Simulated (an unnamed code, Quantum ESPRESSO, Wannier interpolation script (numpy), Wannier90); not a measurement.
# NaTiS2: intrinsic Hall effects, part 2 of 2

Aim: the intrinsic anomalous Hall and Nernst conductivities of NaTiS2, and how far they are converged.

unnamed code; PBEsol, plane waves, spinors with spin–orbit coupling; Wannier interpolation.

So far. Step 2 (Self-consistent run): The run ends ferromagnetic, in the typed pattern.

### 4. Interpolation on dense meshes

Level of this step: Wannier interpolation of PBEsol plane-wave DFT on spinors with spin-orbit coupling, norm-conserving fully relativistic potentials; rigid bands, intrinsic parts; majority spin along the axis (Wannier interpolation script (numpy)).

The Berry curvature peaks sharply where spin–orbit coupling splits states near the Fermi energy, so the sum is repeated on finer meshes, and a temperature smooths the occupation step.

A script picks the subspace from the projections, lowers the spread by a short descent, and takes spin and orbital operators from the orthonormalised projections. Pairs of states closer than 0.02 eV are damped in the spin and orbital sums (the key broadening serves the optics alone). Meshes are rounded to multiples of the Wannier mesh, and the results are averaged over the point group, which imposes its zeros and equalities. The tops of the windows are set anew from the energies on the Wannier mesh. Vectors are given as (σ_yz, σ_zx, σ_xy). The axis is that of the majority spin, which the programs print as a positive magnetization (up less down electrons); the magnetic moment of electrons points against their spin, so papers that count along it give the other sign.

berry.in reads:

```
seed = w
model = projections
fermi_energy = 9.02006
temperature = 300
threads = 4
electrons = 17
moments = 0.000 0.000 0.005  -0.000 -0.000 0.324  -0.000 -0.000 0.025  0.000 -0.000 0.025
meshes = 28 28 28  56 56 56  84 84 84
reduce_mesh = true
outer_window = -6.27 18.84
frozen_window = -6.27 11.02
subspace_iterations = 15
spread_steps = 150
start = atomic
broadening = 0.05
plane = -0.0 -0.5 -0.5  0 1 0  0 0 1
plane_points = 61
node_window = 0.2
node_mesh = 14
tight_binding_limit = true
bands_file = bands.tsv
path = 0 0 0  0.5 0.5 0.5  0.81912681 0.18087319 0.5  0.5 -0.18087319 0.18087319  0.5 -0 0  0 0 0
check_window = 1.5
```

Started as:

```
> python berry.py berry.in
```

Log:

```text
Wannier interpolation of Berry-phase quantities

 bands 58, functions 28, k-points 64 (4 4 4), neighbours 8
 states in the outer window: 36 to 41; frozen: 22 to 24
 subspace: Omega_I = 37.2946 A^2 after 15 iterations; least singular value of the projections 7.02e-11; spread descent 150 steps; share on the trial orbitals 0.9518
 total spread 61.0351 A^2
   n      centre (A)                     spread (A^2)
   1   -0.0006    0.1040   -0.0631     8.0026
   2    0.0000    0.0029   -0.8662     7.5535
   3    0.0000    0.0005    0.0002     1.3158
   4    0.0000    0.0000    0.0013     1.4055
   5    0.0000   -0.0002    0.0003     1.2503
   6    0.0000   -0.0008    0.0014     1.2093
[...]
sums are averaged over 12 operations of the point group (6 with time reversal)
 Fermi level of the model for 17 electrons at 300 K: 9.0350 eV (+15 meV from the typed one)

 bands on the path within 1.5 eV of the Fermi level: miss against the run's own, r.m.s. 55.0 meV, largest 320 meV (1050 levels)
 model ready after 29 s

 anomalous Hall conductivity at the Fermi level (S/cm)
   mesh            T = 0: yz          zx          xy    |  T: yz          zx          xy       seconds   points summed
   28   28   28          0.0         0.0       -45.3  |         0.0         0.0        -9.2      18.3     21952
   56   56   56          0.0         0.0       -36.4  |         0.0         0.0        41.2      20.5     18432
   84   84   84          0.0         0.0       -81.9  |         0.0         0.0        24.1      59.8     57024
 mesh 28 28 28: spin Hall z:xy x:yz y:zx      13.2       4.9      -1.2; orbital    -371.5     -51.0     368.2; Nernst   0.000   0.000  -0.136
 mesh 56 56 56: spin Hall z:xy x:yz y:zx      25.9       2.6      -0.9; orbital    -387.9     -48.3     331.8; Nernst   0.000   0.000  -1.648
 mesh 84 84 84: spin Hall z:xy x:yz y:zx      27.5       2.6      -1.0; orbital    -383.9     -48.8     345.3; Nernst   0.000   0.000  -1.681
 without the off-diagonal position elements, mesh 56 56 56, at T:         0.0         0.0        46.3
 largest part removed by the averaging on the shifted mesh 28 28 28 (noise of model and mesh): ahc 20, shc 58, ohc 56

 at the Fermi level, T = 300 K: states below 17.000, density of states 2.801 /eV a cell
 anomalous Nernst conductivity yz zx xy (A/(m K)):     0.000     0.000    -1.681
 plasma energies xx yy zz (eV):    3.438    3.438    1.459
 spin moment of the model (muB):    0.000    0.000    0.462
 orbital moment about the atoms (muB):   0.0000   0.0000  -0.0017
 spin Hall conductivity ((hbar/e) S/cm); rows current, columns field
   x         2.1        0.0        0.0
             0.0       -2.1        2.6
             0.0        1.0        0.0
   y         0.0       -2.1       -2.6
            -2.1        0.0        0.0
            -1.0        0.0        0.0
   z         0.0       27.5        0.0
           -27.5        0.0        0.0
             0.0        0.0        0.0
 orbital (atom-centred) Hall conductivity ((hbar/e) S/cm); rows current, columns field
   x       291.9        0.0        0.0
             0.0     -291.9      -48.8
             0.0     -345.3        0.0
   y         0.0     -291.9       48.8
          -291.9        0.0        0.0
           345.3        0.0        0.0
   z         0.0     -383.9        0.0
           383.9        0.0        0.0
             0.0        0.0        0.0
[...]
curvature map on 61 x 61 points: largest |Omega| x y z (A^2)      203.7      177.5      139.3

 touching points of neighbouring bands within 0.2 eV: 20 found (8 s; the search isn't exhaustive)
    k (fractional)              lower band  E-EF (eV)  Chern number
  -0.0663  -0.0663  -0.0663       20       0.040 line or unresolved
   0.0739   0.0739   0.0739       20       0.041 line or unresolved
   0.0768   0.0768   0.0632       20       0.048 line or unresolved
  -0.4955  -0.4240   0.4312       17       0.018       -1
   0.4979  -0.4261  -0.3535       17       0.030       -1
  -0.3661   0.4839  -0.4397       17       0.036       -1
  -0.4940   0.4415   0.3716       17      -0.002 line or unresolved
   0.0129   0.1185   0.0005       19       0.179 line or unresolved
  -0.0259  -0.0223  -0.1345       18       0.155       +1
  -0.4905   0.4391  -0.4262       17       0.002 line or unresolved
   0.4246  -0.4381   0.4966       17       0.010 line or unresolved
  -0.1922  -0.1088  -0.2621       17       0.036       +1
  -0.2187  -0.1508  -0.0700       17       0.022       +1
  -0.0993  -0.1581  -0.0322       17      -0.024 line or unresolved
  -0.0643  -0.2118  -0.1450       17       0.019       +1
   0.0332  -0.0519   0.0466       18       0.040       -1
  -0.0918   0.0015   0.0074       18       0.071 line or unresolved
   0.1054   0.0563   0.1481       17      -0.104 line or unresolved
   0.0944   0.0589   0.0182       17      -0.152 line or unresolved
   0.0521   0.1386   0.0982       17      -0.121 line or unresolved

 done after 153 s
```

Wall time 2.6 min (4 threads of Intel Xeon at 2.70GHz, shared host); peak memory 0.29 GiB; 7.7 min of CPU time.

The model misses the run's bands near the Fermi energy by more than 50 meV r.m.s. or 400 meV, so its sums are not taken as properties.

Numbers from this step:

- least singular value of the projections: 7.02e-11
- miss along the path near the Fermi energy, r.m.s.: 0.05500 eV
- miss along the path near the Fermi energy, largest: 0.3204 eV

### 5. A second gauge

The Hall conductivity doesn't hang on the choice of functions if both span the same states, so a second set is a check.

berry.in reads:

```
seed = w
model = tb_file
fermi_energy = 9.02006
temperature = 300
threads = 4
electrons = 17
moments = 0.000 0.000 0.005  -0.000 -0.000 0.324  -0.000 -0.000 0.025  0.000 -0.000 0.025
meshes = 28 28 28  56 56 56
all_quantities = false
reduce_mesh = true
bands_file = bands.tsv
path = 0 0 0  0.5 0.5 0.5  0.81912681 0.18087319 0.5  0.5 -0.18087319 0.18087319  0.5 -0 0  0 0 0
check_window = 1.5
```

Started as:

```
> python berry.py berry.in
```

Log:

```text
Wannier interpolation of Berry-phase quantities

 model read from w_tb: 28 functions, 183 lattice vectors, mesh 4 4 4
 total spread 55.7476 A^2
   n      centre (A)                     spread (A^2)
   1   -0.0001   -0.0002   -3.4093     9.6843
   2    0.0000    0.0000   -3.4016    10.5879
   3    0.0021    0.0013    0.0002     1.3753
   4    0.0024    0.0015    0.0003     1.5052
   5   -0.0012    0.0005    0.0008     1.3279
   6   -0.0005    0.0002    0.0002     1.2169
[...]
sums are averaged over 12 operations of the point group (6 with time reversal)
 Fermi level of the model for 17 electrons at 300 K: 9.0122 eV (-8 meV from the typed one)

 bands on the path within 1.5 eV of the Fermi level: miss against the run's own, r.m.s. 15.4 meV, largest 64 meV (1045 levels)
 model ready after 3 s

 anomalous Hall conductivity at the Fermi level (S/cm)
   mesh            T = 0: yz          zx          xy    |  T: yz          zx          xy       seconds   points summed
   28   28   28          0.0         0.0       405.2  |         0.0         0.0        53.0      10.5     21952
   56   56   56          0.0         0.0      -235.7  |         0.0         0.0      -240.4       8.3     18432
 largest part removed by the averaging on the shifted mesh 28 28 28 (noise of model and mesh): ahc 13

 at the Fermi level, T = 300 K: states below 17.000, density of states 3.026 /eV a cell
 anomalous Nernst conductivity yz zx xy (A/(m K)):     0.000     0.000     0.610

[...]
done after 22 s
```

Run time: 23 s. Hardware: 4 threads; peak memory 0.18 GiB.

Read from the output:

- miss along the path near the Fermi energy, r.m.s.: 0.01544 eV
- total spread: 55.75 Å²

On the same mesh the Hall value goes from 41.2 to -240 S/cm, a change of 684 %, so this choice matters. The Nernst value goes from -1.6 to 0.61 A/(m K).

### 6. Outcome

```yaml
hall_conductivities: none obtained
```

In words: No Hall value is taken from this chain: the model missed its limits, as told above.

[Logs and program files are shortened in this print: banners, set-up blocks, solver, clock and traceback lines can be left out without a mark of their own.]

[Logs are printed without paths, hosts, clocks, repeated set-up lines and the standing remarks that a program may print on its own settings, such as how far it seeks lower states.]

[Hosts, paths, dates, database ids (printed as entryN), source tags and the programs' standing remarks are cut or masked in the printed files.]

[Where a cell is said to come from a database of computed structures, the database is the Materials Project.]

[Lattice constants of own cells that a recipe calls measured were typed without a cited source.]

[This study's Quantum ESPRESSO runs used version 7.5.]
